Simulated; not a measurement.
Computed results, one entry a study.

**How settings change the result for amorphous Si0.8Ge0.2 (114 atoms)**

The cell holds 114 atoms: 91 Si and 23 Ge. Its edges and angles: a = 13.435 Å, b = 13.435 Å, c = 13.435 Å, α = 90.0°, β = 90.0°, γ = 90.0°. 114 atoms (91 Si, 23 Ge) placed at random at 2.89 g/cm^3, melted at 3500 K for 10 ps at fixed volume with the Tersoff potential (Tersoff, Phys. Rev. B 39, 5566 (1989)). Quenched from 3100 K to 500 K at 50 K/ps and fixed volume, held 5 ps, then minimised at fixed cell.

- method: Kohn-Sham DFT, PBE, PAW (set soft_2), plane waves (and 4 further levels or steps)
- program: unnamed code
- settings of one run: cutoff 420 eV, 1×1×1 k-mesh, Fermi-Dirac occupations, smearing width 0.05 eV
- cost: 7 runs, 7.9 min in all on 8 threads of Arm Neoverse V1, shared host (the runs of this entry)
- notes: One k-point samples the zone, so gaps and level spacings can miss the band edges. At 114 atoms the run with support functions low takes roughly 2.5 times the time of plane waves (whose run also made extra analyses, so the like-for-like ratio is larger), in 13 SCF cycles against 12. 6 levels are partly filled, by over 2 % (at Γ alone): at this level the cell shows no clear gap. Levels of broken or missing bonds inside a gap of the host would look the same. The Brillouin zone is sampled at Γ only, in a cell whose shortest periodic width is 13 Å, which is coarse for a cell with partly filled levels.
- free energy per atom: -1373.7673 eV/atom
- pressure: -1.942 GPa
- r.m.s. force component: 0.2437 eV/Å
- wall time of the 7 DFT runs: 7.9 min

Tightening the reference moves its forces by 0.021 % with a cutoff of 500 eV, within the tolerance. No finished run tests a denser k-mesh on its own, so convergence there is open, and in a cell without a clear gap sampling can be the largest error. Of the other numerical variants, support functions low (0.11 %) and cutoff 350 eV (0.37 %) stay within 1 % of the reference. Dispersion D3(BJ)+ATM (14 %) is in doubt, since the dispersion model switches parameters near this geometry. Among the changes of functional, dispersion, potentials or spin set against this reference that can be judged, functional r2SCAN (500 eV) moves the forces most, by 77 meV/Å r.m.s. (32 %). Left aside here: dispersion D3(BJ)+ATM (33 meV/Å).

[Hosts, paths, dates, database ids (printed as entryN), source tags and the programs' standing remarks are cut or masked in the printed files.]
